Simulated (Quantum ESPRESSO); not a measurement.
# Zn K-edge XANES of ZnGa2S4 (P-42m), part 2 of 4

What does one-electron theory with a core hole give for the Zn K edge of ZnGa2S4 (P-42m)?

Quantum ESPRESSO 7.5; X-ray absorption near-edge structure, plane-wave PAW LDA, one-electron final states by a Lanczos continued fraction.

So far. Step 2 (Ground state of the crystal): The mesh shows a gap of 1.83 eV, so the hole is first treated in a charged cell, without the excited electron. Step 3 (Spectrum without a core hole, Zn atom 3): Main maxima below 30 eV (height): 5.4 eV (1.44), 8.0 eV (1.07), 13.9 eV (1.20) and 18.6 eV (1.22). A K edge sees empty p states on the absorber.

### Step 5. The atom with a core hole

Level of this step: all-electron atom with a core hole and its PAW potential, LDA, scalar-relativistic (Quantum ESPRESSO).

The frozen core must hold the hole, so the absorber gets a data set of its own.

File Zn.lda-dn-kjpaw-1sch.ld1.in:

```
&input
   title='Zn', zed=30., rel=1, iswitch=3, dft='PZ',
   config='1s1 2s2 2p6 3s2 3p6 4s2 4p1 3d10'
/
&inputp
   file_pseudopw='Zn.lda-dn-kjpaw-1sch.UPF', author='',
   lpaw=.true.,
   pseudotype=3,
   lloc=-1,
   rcloc=1.9,
   which_augfun='PSQ',
   rmatch_augfun_nc=.true.,
   nlcc=.true.,
   new_core_ps=.true.,
   rcore=1.0,
   tm=.true.,
   zval=13,
   lgipaw_reconstruction=.true., use_paw_as_gipaw=.true.
/
6
4S  1  0  2.00  0.00  1.08  2.20  0.0
4S  1  0  0.00  6.10  1.08  2.20  0.0
4P  2  1  1.00  0.00  1.08  2.20  0.0
4P  2  1  0.00  6.30  1.08  2.20  0.0
3D  3  2  10.00  0.00  1.08  1.70  0.0
3D  3  2  0.00  -0.80  1.08  1.70  0.0
```

The run is started by

```
$ ld1.x < Zn.lda-dn-kjpaw-1sch.ld1.in > Zn.lda-dn-kjpaw-1sch.ld1.out
```

The log of the run:

```text
     [... banner and references ...]
PAW data will be used for GIPAW calculation
     --------------------------- All-electron run ----------------------------

     Zn
     scalar relativistic calculation

     atomic number is 30.00
     dft =PZ   lsd =0 sic =0 latt =0  beta=0.20 tr2=1.0E-14
     Exchange-correlation= PZ
                           (   1   1   0   0   0   0   0)
     mesh =1201 r(mesh) =  99.36527 a.u. xmin = -7.00 dx = 0.01250
     1 Ry =  13.60569312 eV, c = 137.03599908

     n l     nl                  e(Ry)          e(Ha)          e(eV)
     1 0     1S 1( 1.00)      -724.4881      -362.2441     -9857.1634
     2 0     2S 1( 2.00)       -90.5901       -45.2951     -1232.5411
     2 1     2P 1( 6.00)       -80.4858       -40.2429     -1095.0655
[...]
3 2     3D 1(10.00)        -1.4557        -0.7278       -19.8057

     final scf error:  3.6E-15 reached in  34 iterations

     Etot =   -2875.264432 Ry,   -1437.632216 Ha,  -39119.965514 eV

     Ekin =    2912.134958 Ry,    1456.067479 Ha,   39621.614570 eV
     Encl =   -7111.306219 Ry,   -3555.653109 Ha,  -96754.250117 eV
     Eh   =    1445.471467 Ry,     722.735733 Ha,   19666.641192 eV
     Exc  =    -121.564638 Ry,     -60.782319 Ha,   -1653.971159 eV

     normalization and overlap integrals

     s(1S/1S) =  1.000000  <r> =   0.0499  <r2> =    0.0033  r(max) =   0.0329
     s(1S/2S) = -0.004471
     s(1S/3S) = -0.001674
     s(1S/4S) = -0.000442
     s(2S/2S) =  1.000000  <r> =   0.2212  <r2> =    0.0577  r(max) =   0.1848
[...]
s(2P/2P) =  1.000000  <r> =   0.1915  <r2> =    0.0449  r(max) =   0.1475
     s(2P/3P) = -0.000807
     s(2P/4P) = -0.000144
     s(3S/3S) =  1.000000  <r> =   0.6615  <r2> =    0.5057  r(max) =   0.5691
[...]
Encl =   -7111.306219 Ry,   -3555.653109 Ha,  -96754.250117 eV
     Eh   =    1445.471467 Ry,     722.735733 Ha,   19666.641192 eV
     Exc  =    -121.564638 Ry,     -60.782319 Ha,   -1653.971159 eV

     normalization and overlap integrals

[...]
s(2S/4S) = -0.000256
     s(2P/2P) =  1.000000  <r> =   0.1915  <r2> =    0.0449  r(max) =   0.1475
     s(2P/3P) = -0.000807
     s(2P/4P) = -0.000144
     s(3S/3S) =  1.000000  <r> =   0.6615  <r2> =    0.5057  r(max) =   0.5691
     s(3S/4S) = -0.000151
     s(3P/3P) =  1.000000  <r> =   0.6816  <r2> =    0.5485  r(max) =   0.5691
     s(3P/4P) = -0.000090
     s(4S/4S) =  1.000000  <r> =   2.3618  <r2> =    6.4948  r(max) =   1.9132
     s(4P/4P) =  1.000000  <r> =   3.3628  <r2> =   13.6339  r(max) =   2.5189
     s(3D/3D) =  1.000000  <r> =   0.8075  <r2> =    0.8559  r(max) =   0.5280

     ------------------------ End of All-electron run ------------------------

     ---------------------- Testing the pseudopotential ----------------------

     Zn
     scalar relativistic calculation

     atomic number is 30.00   valence charge is 13.00
     dft = SLA  PZ   NOGX NOGC   lsd =0 sic =0 latt =0  beta=0.20 tr2=1.0E-14
     mesh =1201 r(mesh) =  99.36527 xmin = -7.00 dx = 0.01250

     n l     nl             e AE (Ry)        e PS (Ry)    De AE-PS (Ry)
     1 0     4S   1( 2.00)       -0.65924       -0.65924        0.00000
     2 1     4P   1( 1.00)       -0.20414       -0.20414        0.00000
     3 2     3D   1(10.00)       -1.45569       -1.45569        0.00000

     eps = 8.9E-17  iter =  4

     Etot =   -2875.264432 Ry,   -1437.632216 Ha,  -39119.965514 eV
     Etotps =  -248.890816 Ry,    -124.445408 Ha,   -3386.332069 eV

     Ekin =     270.848520 Ry,     135.424260 Ha,    3685.081853 eV
     Encl =    -544.084081 Ry,    -272.042041 Ha,   -7402.641042 eV
     Ehrt =     145.909377 Ry,      72.954688 Ha,    1985.198201 eV
     Ecxc =    -121.564632 Ry,     -60.782316 Ha,   -1653.971080 eV
     (Ecc =     -19.128193 Ry,      -9.564097 Ha,    -260.252324 eV)

     ---------------------- End of pseudopotential test ----------------------
```

Wall time 1.1 s (1 MPI rank of AMD EPYC 7B13 (Zen 3), shared host); peak memory 0.13 GiB.

Removing the core electron and adding it to the valence shell costs the free atom 9675.6 eV.

### Step 6. Supercell with FCH, Zn atom 3

The holes are 7.3 Å apart. The excited electron is left out and a uniform background balances the charge.

File scf.in:

```
&control
   calculation='scf', prefix='x', pseudo_dir='../pp', outdir='tmp', tprnfor=.true.
/
&system
   ibrav=0, nat=14, ntyp=4, nbnd=66
   ecutwfc=62, ecutrho=410
   occupations='fixed'
   tot_charge=1
/
&electrons
   conv_thr=1.4e-07, electron_maxstep=120
   mixing_beta=0.5
/
ATOMIC_SPECIES
Ga 1.0 Ga.lda-dnl-kjpaw.UPF
Zn0 1.0 Zn.lda-dn-kjpaw-1sch.UPF
Zn 1.0 Zn.lda-dn-kjpaw.UPF
S 1.0 S.lda-nl-kjpaw.UPF
CELL_PARAMETERS angstrom
  -5.19452392 5.19452392 0.00000000
  -5.19452392 -5.19452392 0.00000000
  5.19452392 0.00000000 5.36869414
ATOMIC_POSITIONS crystal
Ga   0.00000000 0.00000000 0.50000000
Ga   0.50000000 0.50000000 0.50000000
Ga   0.50000000 0.00000000 0.50000000
Ga   0.00000000 0.50000000 0.50000000
Zn0  0.00000000 0.00000000 0.00000000
Zn   0.50000000 0.50000000 0.00000000
S    0.13994735 0.87762197 0.75524393
S    0.63994734 0.37762197 0.75524393
S    0.61529658 0.87762197 0.75524393
S    0.11529659 0.37762197 0.75524393
S    0.12237803 0.86005266 0.24475607
S    0.62237803 0.36005265 0.24475607
S    0.12237803 0.38470342 0.24475607
S    0.62237803 0.88470342 0.24475607
K_POINTS automatic
4 4 4 0 0 0
```

The run is started by

```
$ OMP_NUM_THREADS=1 mpirun --oversubscribe --bind-to none -np 4 pw.x -nk 4 -in scf.in > scf.out
```

The log of the run:

```text
     [... banner and references ...]
[banner, memory and clock lines left out]
using ibrav=0 with symmetry is DISCOURAGED, use correct ibrav instead

     G-vector sticks info

     bravais-lattice index     =            0
     lattice parameter (alat)  =      13.8822  a.u.
     unit-cell volume          =    1955.1801 (a.u.)^3
     number of atoms/cell      =           14
     number of atomic types    =            4
     number of electrons       =       124.00
     number of Kohn-Sham states=           66
     kinetic-energy cutoff     =      62.0000  Ry
     charge density cutoff     =     410.0000  Ry
     scf convergence threshold =      1.4E-07
     mixing beta               =       0.5000
     number of iterations used =            8  plain     mixing
     Exchange-correlation= SLA  PZ   NOGX NOGC
                           (   1   1   0   0   0   0   0)

     celldm(1)=  13.882242  celldm(2)=   0.000000  celldm(3)=   0.000000
     celldm(4)=   0.000000  celldm(5)=   0.000000  celldm(6)=   0.000000

     crystal axes: (cart. coord. in units of alat)
               a(1) = (  -0.707107   0.707107   0.000000 )
               a(2) = (  -0.707107  -0.707107   0.000000 )
               a(3) = (   0.707107   0.000000   0.730816 )

     reciprocal axes: (cart. coord. in units 2 pi/alat)
               b(1) = ( -0.707107  0.707107  0.684167 )
               b(2) = ( -0.707107 -0.707107  0.684167 )
               b(3) = (  0.000000  0.000000  1.368334 )

     PseudoPot. #1 for Ga:     Pseudo is Projector augmented-wave + core cor, Zval = 13.0

     PseudoPot. #2 for Zn:     Pseudo is Projector augmented-wave + core cor, Zval = 13.0

[...]
total energy              =   -2088.72832829 Ry
     estimated scf accuracy    <       0.00000018 Ry

     iteration #  9     ecut=    62.00 Ry     beta= 0.50
     Davidson diagonalization with overlap
     ethr =  1.45E-10,  avg # of iterations =  4.2

     End of self-consistent calculation

          k = 0.0000 0.0000 0.0000 ( 16113 PWs)   bands (ev):

    -9.7977  -9.7721  -9.7721  -9.6480  -9.6017  -9.1607  -9.1421  -9.0995
    -9.0995  -9.0965  -9.0161  -9.0161  -8.9393  -8.9176  -8.9176  -8.9015
    -8.8755  -8.8506  -8.8446  -8.8446  -8.8417  -8.8338  -8.8156  -8.8156
[...]
3.1566   3.2571   3.2571   3.7284   3.9457   3.9614   3.9614   4.3629
     4.8698   4.8698   4.9325   5.2604   5.5619   5.5619   6.7434   7.4213
     7.4213   7.5759

     [... bands of 12 further k-points ...]

     highest occupied, lowest unoccupied level (ev):     5.5619    6.7434

!    total energy              =   -2088.72832835 Ry
     total all-electron energy =    -28361.560385 Ry
     estimated scf accuracy    <       0.00000001 Ry

     The total energy is the sum of the following terms:
     one-electron contribution =    -712.97311475 Ry
     hartree contribution      =     461.33507845 Ry
     xc contribution           =    -306.49916362 Ry
     ewald contribution        =    -614.63151268 Ry
     one-center paw contrib.   =    -915.95961575 Ry

     convergence has been achieved in   9 iterations

     Forces acting on atoms (cartesian axes, Ry/au):

     atom    1 type  1   force =     0.00000000   -0.03078145   -0.00000000
     atom    2 type  1   force =     0.00000000    0.03078145   -0.00000000
     atom    3 type  1   force =    -0.03078145    0.00000000   -0.00000000
[...]
atom   13 type  4   force =    -0.00278770   -0.00278770   -0.01739523
     atom   14 type  4   force =     0.00283383    0.00283383   -0.00107236

     Total force =     0.071634     Total SCF correction =     0.000272

     XML data file, charge density, pseudopotentials, collected wavefunctions
```

The job ended after 1.7 min (4 MPI ranks; peak memory 0.53 GiB).

Energy with the hole: -385878.687 eV, cores included.

(Continued in part 3 of 4.)

[Banner, clock and machine lines of the logs are left out without a mark of their own.]

[Logs are printed without paths, hosts, clocks, repeated set-up lines and the standing remarks that a program may print on its own settings, such as how far it seeks lower states.]

[Hosts, paths, dates, database ids (printed as entryN), source tags and the programs' standing remarks are cut or masked in the printed files.]

[Lists of maxima count a maximum above −3 eV only where it reaches 4 % of the highest in the window and stands out from its surroundings by 2 % of it (1.5 % where it reaches 55 %); shoulders and weaker maxima are passed over, and of the rest the first, up to two pre-edge ones and the few strongest are named.]
